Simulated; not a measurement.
# The hydrogen on a lattice site H_N in GaN (P6_3mc) at charge +1, part 2 of 2

How does the lattice of GaN (P6_3mc) respond to H_N at charge +1, and which states lie at the filling edge? The model is a cell of 72 host atoms with 1 N taken out and 1 H put in.

Plane-wave PAW DFT, r2SCAN and HSE06; relaxation and single points of a defect supercell at fixed charge in a uniform background.

So far. Step 3 (Levels and charges at this geometry): Under r2SCAN at the first k-point of a 2×2×2 shifted mesh, the highest filled state is spin up, spread over 9 of 72 atoms, and the lowest empty one, 1.09 eV above it, is spin down, spread over 10 of 72 atoms.

## Step 4: Relaxing the atoms, HSE06

Level of this step: plane-wave PAW DFT, HSE06; relaxation of all atoms of a supercell at fixed charge in a uniform background; PAW set soft_1.

A change of functional changes the forces, most of all where a carrier localises, so the structure is relaxed again under HSE06.

The sampling is now one point at (¼, ¼, ¼).

File qp1_M1.hrelax/input.yaml:

```yaml
crystal:
  checkpoint: "../qp1_M1.relax.run"
  host: checkpoint
total_charge: 1
basis:
  ecutwfc: 420
  xc_grid: 2
hamiltonian:
  xc: hse06
  pseudopotentials: { kind: paw, paw: { folder: soft_1 } }
kpoints:
  mp_grid: { grid: [1, 1, 1], shift: [0.25, 0.25, 0.25] }
magnetization:
  spin_polarized: true
  initial_magnetization: 1
  spin_locking: { lock_magnetization: hard }
scf:
  occupations: { method: fixed }
  max_iter: 60
output:
  forces: true
  charged_corrections:
    epsilon: [5.83, 5.83, 6.02]
    static_epsilon: [10.1, 10.1, 11.19]
    defect_position: [0.555556, 0.444444, 0.437947]
relax:
  f_tol: 0.03
  max_steps: 40
  escape_saddle: false
checkpoint:
  write: "../qp1_M1.hrelax.run"
  compress: false
  write_wavefunctions: true
  write_every: 100000
```

The run is started by

```
$ dft run input.yaml --threads 32 --pin off --max-ram 84787MiB --backend cuda --events-out ev --progress --plain --runs-dir out --max-vram 78GiB
```

Numbers of over 12 decimals in the logs are rounded to 6 here.

Output:

```text
[...]
Warning: kpoints.mp_grid.shift: disabling space-group detection — at a shift other than 0 and half a step a hybrid functional's run that is held to the crystal's symmetry can end above its lowest state, and by default nothing tells of it, so the full k-mesh [...]
[...]
exact exchange: scf.exx.singularity resolves to wigner_seitz, which cuts the screened interaction at the faces of the exchange supercell's Wigner-Seitz cell, so that each pair interacts once, at the shortest of its separations (the periodic images that this [...]
[...]
davidson cushion auto → on  (no smearing: the cushion is to keep the highest requested band from converging to the state above it; pin scf.eigensolver.cushion to override)
[...]
Crystal: 72 atoms, lattice volume = 818.845 Å³
Basis set: ecut = 420 eV, 15995 PW (Γ), exchange–correlation on 128×128×144 points (8 copies of the dense FFT grid, shifted against one another)
[...]
Free energy (F): -149703.232660 eV
Frozen-core exchange: fock
[...]
Internal energy: -149703.232660 eV  (E = F + TS)
E sigma→0 (E₀):  -149703.232660 eV
Fermi energy:    10.634867 (↑ 10.634867, ↓ 8.434844) eV
[...]
--- Forces (eV/Å), atoms counted from 1 ---
  atom   1  Ga     0.00045260     0.00310974    -0.00432866
  atom   2  Ga     0.00319565    -0.00266601    -0.00833832
  [... 4 atoms left out ...]
  [... 66 more lines of this table ...]
  max |Σ_I F_I| component: 5.99e-5 eV/Å
[...]
--- Band table (eV) ---
[...]
guard bands above this table: 36 of the run's 394 bands. The solve was not asked for them (output.publish_guard_bands: true or output.eigenvalues: true publishes all)
--- Relaxed structure (3 steps of the walk, 3 accepted, 0 SCFs on fresh bases) ---
  F+E_penalty+E_count = -149703.23265982 eV   max|allowed force component| = 2.911e-2 eV/Å
  atoms:
    - { symbol: Ga, position: [0.219440, 0.108099, 0.248354] }
    - { symbol: Ga, position: [0.112848, 0.224816, 0.500697] }
    [... 4 atoms left out ...]
  [... 66 more lines of this table ...]
[key lines of the parts left out:]
Magnetization: 1.0000 μB (322.0000 up, 321.0000 down)
```

The job ended after 29 s (1 × NVIDIA GB200 with 32 threads of Arm Neoverse V2, shared host; peak memory 2.8 GiB).

Relaxation path:

```csv
step,energy less that of the first step (eV),largest force component (eV/Å)
1,0.0000,0.1539
2,-0.0023,0.0292
3,-0.0023,0.0291
```

The atoms that moved most (Å):

```csv
atom,dx,dy,dz,length
Ga34,-0.010,0.005,0.004,0.012
Ga58,0.009,0.005,0.003,0.011
Ga33,0.000,0.000,-0.010,0.010
Ga26,0.000,-0.007,0.002,0.007
```

The largest force component ends at 0.0291 eV/Å, within the tolerance of 0.03 eV/Å. The energy fell by 0.00 eV.

Neighbours of H35 at the end:

```csv
atom,distance (Å)
Ga26,1.761
Ga33,1.806
Ga34,2.426
Ga58,2.560
N28,2.667
N3,2.735
N27,2.843
N36,3.004
```

## Step 5: Single point on the relaxed structure

This run also reports how far each state near the gap is spread, and the spin density at the nuclei.

File qp1_M1.hyb/input.yaml:

```yaml
crystal:
  checkpoint: "../qp1_M1.hrelax.run"
  host: checkpoint
total_charge: 1
basis:
  ecutwfc: 420
  xc_grid: 2
hamiltonian:
  xc: hse06
  pseudopotentials: { kind: paw, paw: { folder: soft_1 } }
kpoints:
  mp_grid: { grid: [1, 1, 1], shift: [0.25, 0.25, 0.25] }
magnetization:
  spin_polarized: true
  initial_magnetization: 1
  spin_locking: { lock_magnetization: hard }
scf:
  occupations: { method: fixed }
  max_iter: 60
output:
  forces: true
  charged_corrections:
    epsilon: [5.83, 5.83, 6.02]
    static_epsilon: [10.1, 10.1, 11.19]
    defect_position: [0.555556, 0.444444, 0.437947]
  eigenvalues: true
  eigenstates: { localisation: true }
  efg: {}
checkpoint:
  read: "../qp1_M1.hrelax.run"
  write: "../qp1_M1.hyb.run"
  compress: false
  write_wavefunctions: false
  write_every: 100000
```

Output:

```text
[...]
Crystal: 72 atoms, lattice volume = 818.845 Å³
Basis set: ecut = 420 eV, 15995 PW (Γ), exchange–correlation on 128×128×144 points (8 copies of the dense FFT grid, shifted against one another)
Bands: 394, of which v1, the nominal top of the filled ones, is band 322 counted from 1 (321 counted from 0)
Symmetry: 1 space group operations
k-points: 1
[...]
Exchange kernel: α = 0.2500, screened, ω = 0.2079 Å⁻¹, Wigner–Seitz truncation, v(0) = 874.4011 eV·Å³, q-mesh 1×1×1, nearest image of the exchange supercell L = 9.55 Å, pair-density grid 45×45×48, without the augmentation charges, whose exchange is taken in [...]
Frozen-core exchange: fock
[...]
SCF iter   2: F=-149703.232660 eV  HF=-149703.232660 eV  |Δ(HF+E_count)|=   1.69e-9  Δρ=4.28e-7 (↑4.28e-7 ↓3.97e-7)  dr2=9.97e-10  dr2_m=6.45e-10  M=1.000 μB ∫|m|=1.110 μB sched 1.00e-12)  Hψ=1770
[...]
Magnetization: 1.0000 μB (322.0000 up, 321.0000 down)
Absolute magnetization: 1.1091 μB (∫|ρ↑−ρ↓|, with the PAW one-centre terms)
[...]
Per-site moments (μB) at R_I (Å): [(-0.000202136, 0.798799), (2.3970443998994295e-6, 0.801086), (0.00480886, 0.784431), [... 6 left out ...]
Free energy (F): -149703.232660 eV
[...]
Internal energy: -149703.232660 eV  (E = F + TS)
E sigma→0 (E₀):  -149703.232660 eV
Fermi energy:    10.634867 (↑ 10.634867, ↓ 8.434844) eV
[...]
--- Forces (eV/Å), atoms counted from 1 ---
  atom   1  Ga     0.00045081     0.00310419    -0.00433795
  atom   2  Ga     0.00318985    -0.00267736    -0.00833496
  [... 4 atoms left out ...]
  [... 66 more lines of this table ...]
  max |Σ_I F_I| component: 1.12e-4 eV/Å
[...]
--- Band table (eV) ---
[...]
```

Wall time 17 s (1 × NVIDIA GB200 with 32 threads); peak memory 2.9 GiB; 3 min of CPU time.

Under HSE06 at one point at (¼, ¼, ¼), the highest filled state is spin up, spread over 9 of 72 atoms, and the lowest empty one, 1.58 eV above it, is spin down, spread over 10 of 72 atoms.

The largest moments in the atoms' spheres: N64 0.05, H35 0.05, Ga58 0.05, N43 0.04, N67 0.04, N40 0.04 μB.

Contact couplings A = (2/3) μ0 ge μB gN μN ρs / (2S h), for each element's most abundant magnetic isotope:

```csv
atom,isotope,distance from the centre (Å),contact spin density (e/Å³),A (MHz)
Ga58,69Ga,2.04,7.17,1142.9
Ga34,69Ga,2.06,3.56,567.9
Ga26,69Ga,2.06,1.13,180.5
Ga18,69Ga,4.90,0.869,138.5
H35,1H,0.65,0.152,100.4
```

From the caveats of place-levels on the HSE06 run of this state at one point at (¼, ¼, ¼), each cut to its opening words:

- charge +1 (1 μB): how wide its charge is, is not read beside other atoms or cores, and a band state would take no correction
- charge +1 (1 μB): its displacements don't fall off away from the defect: farther atoms stand 0.016 Å off the host's places
- charge +1 (1 μB): flagged: gap may close across zone
- charge +1 (1 μB): flagged: stability check not made

## Step 6: What came out

```yaml
charge: +1
total_moment: 1.00 μB, locked in the input
energy_gained_in_the_first_finished_relaxation_of_this_state_as_set_up: 2.47 eV, from the randomly displaced start
largest_displacement_from_the_ideal_sites_hse06: 0.66 Å, counted against the far atoms
neighbours_of_h35_hse06: Ga 1.76, Ga 1.81, Ga 2.43, Ga 2.56, N 2.67, N 2.73 Å
move_of_h35_off_its_site: 0.65 Å
highest_filled_state_at_the_first_k_point_r2scan_2x2x2_shifted_mesh: spin up, spread over 9 of 72 atoms
lowest_empty_state_at_the_first_k_point_r2scan_2x2x2_shifted_mesh: 1.09 eV above it, spin down, spread over 10 of 72 atoms
largest_moment_in_an_atom_s_sphere_r2scan_2x2x2_shifted_mesh: 0.06 μB on H35, 0.6 Å from the centre; 1 other comes within a tenth of that
largest_contact_hyperfine_coupling_r2scan_2x2x2_shifted_mesh: 1076 MHz (69Ga, Ga58)
highest_filled_state_at_the_first_k_point_hse06_one_point_at: spin up, spread over 9 of 72 atoms
lowest_empty_state_at_the_first_k_point_hse06_one_point_at: 1.58 eV above it, spin down, spread over 10 of 72 atoms
largest_moment_in_an_atom_s_sphere_hse06_one_point_at: 0.05 μB on N64, 3.2 Å from the centre; 2 others come within a tenth of that
largest_contact_hyperfine_coupling_hse06_one_point_at: 1143 MHz (69Ga, Ga58)
```

What this shows: At charge +1 the cell relaxes by 2.47 eV from its start (a figure that depends in part on that start) in its first finished relaxation; after the last one (HSE06) atoms stand up to 0.66 Å from the ideal sites; at the first k-point (r2SCAN, 2×2×2 shifted mesh) the highest filled state is spread over 9 of 72 atoms and the lowest empty one lies 1.09 eV above it. place-levels (HSE06) holds charge +1 at 1 μB, and puts (+2/+1) at 2.42 eV (no change of the lowest state) and (+1/0) at 2.00 eV (no change of the lowest state) above the valence top, with a gap of 3.20 eV. The energy fell by 2.469 eV from the randomly displaced start; against the sites as typed, H35 ends farthest off, by 0.65 Å, once the mean shift is taken out. H35 ends 0.65 Å from where it was put, so the defect's name tells the start alone. Under r2SCAN at a 2×2×2 shifted mesh the largest force component on this structure is 0.14 eV/Å, so it isn't at rest in these settings. Under HSE06, from the first step to the last the energy fell by 0.002 eV, and the largest move was 0.012 Å (Ga34). Keep in mind (HSE06 results): one k-point off the zone centre stands for the whole zone.

[Logs are printed without paths, hosts, clocks, repeated set-up lines and the standing remarks that a program may print on its own settings, such as how far it seeks lower states.]

[Hosts, paths, dates, database ids (printed as entryN), source tags and the programs' standing remarks are cut or masked in the printed files.]

[A defect's name tells the site on which it was built; relaxed atoms can leave that site.]

[For some hosts the program warned that the k-mesh of the response run may be too coarse for force constants and the static dielectric constant; such warnings are not shown here.]
